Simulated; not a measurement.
# Pt_C (0) in a 128-atom cell of C (Fd-3m), part 2 of 2

Aim: the structure, spin and electronic states of Pt_C in C (Fd-3m) with charge 0. The model is a cell of 128 host atoms with 1 C taken out and 1 Pt put in.

Plane-wave PAW DFT, PBEsol; relaxation and single points of a defect supercell.

So far: The structure; Geometry, PBEsol.

### Step 3. Levels and charges at this geometry

Level of this step: plane-wave PAW DFT, PBEsol; single point of a neutral defect supercell on the structure relaxed with PBEsol; PAW set soft_1.

The relaxed structure is kept and the sampling changed to a 2×2×2 shifted mesh. This run also reports how far each state near the gap is spread.

The sampling is now a 2×2×2 shifted mesh.

The input, q0.point/input.yaml:

```yaml
crystal:
  checkpoint: "../q0.relax.run"
  host: checkpoint
basis:
  ecutwfc: 420
  xc_grid: 2
hamiltonian:
  xc: pbesol
  pseudopotentials: { kind: paw, paw: { folder: soft_1 }, xc_functional: pbe }
kpoints:
  mp_grid: { grid: [2, 2, 2], shift: [0.5, 0.5, 0.5] }
scf:
  occupations: { method: fermi_dirac, width: 0.01 }
  max_iter: 80
output:
  forces: true
  eigenvalues: true
  charged_corrections:
    epsilon: 5.87
    static_epsilon: 5.87
    defect_position: [0.5, 0.5, 0.5]
  eigenstates: { localisation: true }
  populations: true
  band_densities: [{ bands: [v1, v1] }, { bands: [c1, c1] }]
  write_density: true
  write_potential: true
  volumetric_format: npy
  elf: true
checkpoint:
  read: "../q0.relax.run"
  write: "../q0.point.run"
  compress: false
  write_wavefunctions: false
  write_every: 100000
```

Command:

```sh
dft run input.yaml --threads 4 --pin off --max-ram 7536MiB --backend cpu --events-out ev --progress --plain --runs-dir out
```

Numbers of over 12 decimals in the logs are rounded to 6 here.

Log:

```text
[...]
crystal.checkpoint: the structure is that of <dir>, a `relax` run, at its step 13: its result, under pbesol at a charge of 0 e; 128 atoms read, 0 with a starting moment; crystal.structure_sha256 for this input is
[...]
Crystal: 128 atoms, lattice volume = 718.100 Å³
Basis set: ecut = 420 eV, 14163 PW (Γ), exchange–correlation on 144×144×144 points (8 copies of the dense FFT grid, shifted against one another)
Bands: 391, of which v1, the nominal top of the filled ones, is band 263 counted from 1 (262 counted from 0)
Symmetry: 1 space group operations
[...]
k-points: 4 of 8 (time reversal used)
[...]
iter 1 solved again at ethr=5.14e-5 eV; its pass at ethr=3.10e-3 eV (dr2=2.71e-1 eV) is discarded
[...]
SCF iter   7: F=-43699.246239 eV  HF=-43699.246239 eV  |F-HF|=4.64e-8  |Δ(HF+E_count)|=   3.04e-7  Δρ=2.34e-6  dr2=5.99e-8  ethr=1.90e-11  ⟨swp⟩=13.5  Hψ=10824  notcnv=0
SCF 1 converged in 7 iterations: F = -43699.246239 eV  dr2 = 5.99e-8
[...]
SCF converged after 7 iterations
Free energy (F): -43699.246239 eV
[...]
Internal energy: -43699.246235 eV  (E = F + TS)
E sigma→0 (E₀):  -43699.246237 eV
Entropy (-TS):   -0.000004 eV (-0.000 meV/atom)
Fermi energy:    16.534800 eV
[...]
--- Forces (eV/Å), atoms counted from 1 ---
  atom   1  C      0.03705202     0.03588936     0.03554296
  atom   2  C     -0.04112921    -0.03464886    -0.03361703
  [... 51 atoms left out ...]
  atom  54  C      0.28529784     0.19682151     0.19460926
  atom  55  C      0.12006121    -0.20195775    -0.07481510
  [... 5 atoms left out ...]
  atom  61  C      0.12014725    -0.07484060    -0.20141179
  [... 16 atoms left out ...]
  atom  78  C     -0.13343236     0.00420919     0.09247787
  atom  79  C     -0.14634623     0.08796042    -0.07389770
  [... 4 atoms left out ...]
  atom  84  C     -0.13583497     0.09298842     0.00824359
  atom  85  Pt    -0.11903675     0.17810538     0.18035942
  atom  86  C      0.16921402    -0.28033945    -0.28443685
  [... 4 atoms left out ...]
  atom  91  C     -0.14601501    -0.07310763     0.08779033
  [... 17 atoms left out ...]
  atom 109  C     -0.07993904     0.08197561    -0.18698540
  [... 19 atoms left out ...]
  max |Σ_I F_I| component: 3.33e-5 eV/Å
--- Band table (eV) ---
[...]
[... further k-points left out ...]
--- Löwdin populations: 128 sites ---
  site symbol       q [e]
     0      C      3.9874
     1      C      3.9872
  [... 51 atoms left out ...]
    53      C      4.0537
    54      C      4.0018
  [... 5 atoms left out ...]
    60      C      4.0018
  [... 16 atoms left out ...]
    77      C      4.1103
    78      C      4.0122
  [... 4 atoms left out ...]
    83      C      4.1113
    84     Pt     16.9851
    85      C      4.3410
  [... 4 atoms left out ...]
    90      C      4.0124
  [... 17 atoms left out ...]
   108      C      4.0117
  [... 19 atoms left out ...]
  spilling = 0.003451 (of n_electrons = 526.000000)
--- Band densities, each state counted as filled ---
  window                                       electrons  max residual (eV)  cut levels
  bands: [v1, v1]                               2.000000             1.1e-9           0
  bands: [c1, c1]                               2.000000             1.5e-4           0
```

It took 2.6 min on 4 threads of Arm Neoverse V1, shared host; peak memory 4.9 GiB; 9.8 min of CPU time.

The column dr2 measures how far the density is from self-consistency, as an energy; F and HF (Harris–Foulkes) agree once it is small.

Under PBEsol at a 2×2×2 shifted mesh the largest force component on this structure is 0.29 eV/Å, so it isn't at rest in these settings.

States next to the filling edge at the first k-point, on the run's own zero (eigenstates.tsv). The participation number counts the atoms that a state is spread over, of 128; bands count from 0.

```
spin  band  energy (eV)  occupation  participation  largest share on  share
both   257       12.658        2.00          113.9              Pt85   0.02
both   258       12.698        2.00           93.5              Pt85   0.05
both   259       13.119        2.00          121.7              Pt85   0.02
both   260       13.594        2.00          120.6              Pt85   0.01
both   261       13.607        2.00          120.1              Pt85   0.01
both   262       16.368        2.00            8.4               C86   0.25
both   263       16.969        0.00            9.1              Pt85   0.24
both   264       17.059        0.00            9.2              Pt85   0.24
both   265       18.435        0.00          118.3              C109   0.01
both   266       18.463        0.00          116.2               C53   0.01
both   267       18.507        0.00          116.6              C128   0.02
```

Under PBEsol at the first k-point of a 2×2×2 shifted mesh, the highest filled state is spread over 8 of 128 atoms, and the lowest empty one, 0.60 eV above it, is spread over 9 of 128 atoms.

Löwdin populations of the atoms near the centre, and their excess over far atoms of the same element, which can also hold differences between inequivalent host sites (the log counts sites from 0):

```
atom  distance from the centre (Å)  electrons  excess
Pt85                          0.17     16.985       -
 C54                          1.77      4.054   0.066
 C78                          1.80      4.110   0.123
 C84                          1.80      4.111   0.124
 C86                          2.01      4.341   0.354
 C79                          2.54      4.012   0.025
 C91                          2.54      4.012   0.025
 C55                          2.55      4.002   0.014
```

Smooth density of the highest filled band in the ac plane at fractional y = 0.500, through the centre, with atoms of C and Pt within 0.45 Å of it.

Ten steps, logarithmic in the rise over the least value, from '_' (0.00 Å⁻³) to '@' (0.37 Å⁻³), each cell a mean:
```
______________..________..--====::..____________________
__________________________..::----..____________________
__________________....____::--::....____________________
____......______..----::..--++++==..____________________
______....______..::----::::++++++--..__________________
____________________....::::------::......______________
____________....____................____....____________
______________..__..::========::::----..__..____________
__________________..::++********==----::__..::__________
____....__..::::......--**++++++**++::..__::==--........
............--==--..::--==++%%%%++++==::..--====::..::::
..........::--==--..--**##**%%@@%%--==--::::----::..::--
......__....::::..__::++####**##**--::::__........____::
____________..______..==**##**++++::::..__..::..________
______________________..==++**++--....______::::..______
__________________....__..--==**++==..______..::..______
__________________......__..::::----::..________________
__________________________::====--::..__________________
________________________..----====--::..________________
________________________..::--::::::::..________________
________________________..::--==--..________....________
________________________..::::----::__________....______
________________________..----::....____________________
________________________..::--::..______________________
```
Columns run along a (10.1 Å), rows up along c (10.1 Å). Atoms in or near the plane, at fractional coordinates: C at (0.00, 0.00), C at (0.00, 0.25), C at (0.00, 0.50), C at (0.00, 0.75), C at (0.25, 0.00), C at (0.25, 0.25), C at (0.24, 0.50), C at (0.25, 0.75), C at (0.50, 0.00), C at (0.50, 0.24), Pt at (0.51, 0.50), C at (0.50, 0.76), C at (0.75, 0.00), C at (0.75, 0.24) and more.

Smooth density of the lowest empty band in the ac plane at fractional y = 0.500, through the centre, with atoms of C and Pt within 0.45 Å of it.

Values in Å⁻³, 13 rows by 16 columns, each cell a mean:
```
0.01 0.00 0.00 0.00 0.00 0.00 0.00 0.00 0.00 0.00 0.00 0.00 0.00 0.00 0.00 0.01
0.00 0.01 0.01 0.00 0.00 0.00 0.00 0.00 0.00 0.00 0.00 0.00 0.00 0.00 0.00 0.00
0.00 0.01 0.02 0.00 0.01 0.00 0.00 0.00 0.01 0.00 0.00 0.00 0.00 0.00 0.00 0.00
0.00 0.00 0.00 0.01 0.00 0.00 0.01 0.00 0.01 0.01 0.00 0.00 0.00 0.00 0.00 0.00
0.00 0.00 0.00 0.01 0.01 0.04 0.03 0.04 0.02 0.01 0.01 0.00 0.00 0.00 0.00 0.00
0.00 0.01 0.02 0.01 0.01 0.08 0.04 0.16 0.09 0.03 0.01 0.01 0.01 0.02 0.00 0.01
0.01 0.01 0.01 0.01 0.00 0.02 0.02 0.13 0.16 0.14 0.09 0.01 0.01 0.01 0.01 0.01
0.00 0.00 0.00 0.00 0.00 0.00 0.00 0.01 0.07 0.07 0.11 0.02 0.00 0.00 0.00 0.00
0.00 0.00 0.00 0.00 0.00 0.00 0.00 0.00 0.02 0.03 0.03 0.01 0.01 0.02 0.00 0.00
0.00 0.00 0.00 0.00 0.00 0.00 0.00 0.00 0.01 0.01 0.01 0.01 0.00 0.01 0.00 0.00
0.00 0.00 0.00 0.00 0.00 0.00 0.00 0.00 0.00 0.00 0.01 0.00 0.00 0.01 0.00 0.00
0.00 0.00 0.00 0.00 0.00 0.00 0.00 0.00 0.00 0.01 0.00 0.00 0.01 0.02 0.01 0.00
0.00 0.00 0.00 0.00 0.00 0.00 0.00 0.00 0.00 0.00 0.00 0.00 0.00 0.00 0.00 0.01
```
Columns run along a (10.1 Å), rows up along c (10.1 Å). Atoms in or near the plane, at fractional coordinates: C at (0.00, 0.00), C at (0.00, 0.25), C at (0.00, 0.50), C at (0.00, 0.75), C at (0.25, 0.00), C at (0.25, 0.25), C at (0.24, 0.50), C at (0.25, 0.75), C at (0.50, 0.00), C at (0.50, 0.24), Pt at (0.51, 0.50), C at (0.50, 0.76), C at (0.75, 0.00), C at (0.75, 0.24) and more.

Valence density in the ac plane at fractional y = 0.500, through the centre, with atoms of C and Pt within 0.45 Å of it. It is the smooth field of the valence electrons, not physical close to the nuclei.

Values in units of 1e0 e/Å³, 13 rows by 16 columns, each cell a mean:
```
1.5 0.8 0.3 0.8 1.5 0.8 0.3 0.8 1.5 0.8 0.3 0.8 1.5 0.8 0.3 0.8
0.9 1.0 0.5 0.4 0.9 1.0 0.5 0.5 1.0 1.1 0.5 0.4 0.9 1.0 0.5 0.4
1.4 1.1 1.1 1.4 1.4 1.1 1.1 1.4 1.5 1.1 1.1 1.4 1.4 1.1 1.1 1.4
1.6 0.8 0.4 1.1 1.6 0.7 0.4 0.9 1.5 0.9 0.4 1.0 1.6 0.8 0.4 1.0
1.0 0.9 0.3 0.4 1.1 0.8 0.4 0.5 0.8 0.9 0.5 0.4 0.9 0.9 0.3 0.3
1.2 1.2 1.1 1.2 1.3 1.0 1.2 4.7 4.5 1.3 0.9 1.2 1.2 1.2 1.1 1.1
1.7 0.9 0.7 1.4 1.6 0.7 0.7 4.6 9.5 4.0 0.6 1.2 1.6 1.0 0.6 1.3
1.1 0.8 0.3 0.4 1.1 0.8 0.2 0.6 2.2 2.0 0.4 0.4 1.1 0.9 0.3 0.4
1.0 1.2 0.9 0.8 1.0 1.1 0.8 0.7 0.9 1.0 0.7 0.7 1.0 1.1 0.9 0.8
1.6 0.9 0.8 1.5 1.6 0.9 0.9 1.5 1.7 1.1 1.0 1.5 1.6 0.9 0.8 1.5
1.4 0.8 0.2 0.5 1.4 0.8 0.2 0.6 1.5 0.9 0.3 0.6 1.4 0.9 0.2 0.5
0.9 1.1 0.6 0.5 0.9 1.1 0.6 0.6 1.0 1.1 0.6 0.5 0.9 1.1 0.6 0.5
1.5 1.0 1.0 1.5 1.5 1.0 1.0 1.5 1.6 1.1 1.0 1.5 1.5 1.1 1.1 1.5
```
Columns run along a (10.1 Å), rows up along c (10.1 Å). Atoms in or near the plane, at fractional coordinates: C at (0.00, 0.00), C at (0.00, 0.25), C at (0.00, 0.50), C at (0.00, 0.75), C at (0.25, 0.00), C at (0.25, 0.25), C at (0.24, 0.50), C at (0.25, 0.75), C at (0.50, 0.00), C at (0.50, 0.24), Pt at (0.51, 0.50), C at (0.50, 0.76), C at (0.75, 0.00), C at (0.75, 0.24) and more.

### Step 4. Outcome

| Quantity | Value |
| --- | --- |
| charge | 0 |
| total moment | none, the run has no spin polarisation |
| energy over the lowest state of this charge, uncorrected | 0.03 eV |
| energy gained in the first finished relaxation of this state as set up | 24.28 eV, from the randomly displaced start |
| largest displacement from the ideal sites | 0.48 Å |
| neighbours of Pt85 | C 1.85, C 1.86, C 1.86, C 1.87, C 2.43, C 2.49, C 2.49, C 2.53, C 2.53 Å |
| move of Pt85 off its site | 0.18 Å |
| highest filled state at the first k-point | spread over 8 of 128 atoms |
| lowest empty state at the first k-point | 0.60 eV above it, spread over 9 of 128 atoms |

What this shows: At charge 0 the cell relaxes by 24.28 eV from its start (a figure that depends in part on that start) in its first finished relaxation; after the last one (PBEsol) atoms stand up to 0.48 Å from the ideal sites; at the first k-point the highest filled state is spread over 8 of 128 atoms and the lowest empty one lies 0.60 eV above it. place-levels (PBEsol) holds charge 0 at 2 μB (lowest) and 0 μB (0.03 eV over the lowest), and puts (+1/0) at 1.96 eV and (0/−1) at 3.26 eV above the valence top, with a gap of 4.02 eV. Another run of this charge, with another spin or start, lies 0.03 eV lower under PBEsol at a 2×2×2 shifted mesh, a margin that sampling or further relaxation can turn. The energy fell by 24.279 eV from the randomly displaced start; against the sites as typed, C86 ends farthest off, by 0.48 Å, once the mean shift is taken out. Keep in mind: PBEsol makes the gap too small and tends to spread out bound carriers; spin–orbit coupling, which can matter with heavy atoms, is left out; force components of up to 0.29 eV/Å remain in a run at the final settings.

[Logs are printed without paths, hosts, clocks, repeated set-up lines and the standing remarks that a program may print on its own settings, such as how far it seeks lower states.]

[Hosts, paths, dates, database ids (printed as entryN), source tags and the programs' standing remarks are cut or masked in the printed files.]

[A defect's name tells the site on which it was built; relaxed atoms can leave that site.]

[For some hosts the program warned that the k-mesh of the response run may be too coarse for force constants and the static dielectric constant; such warnings are not shown here.]
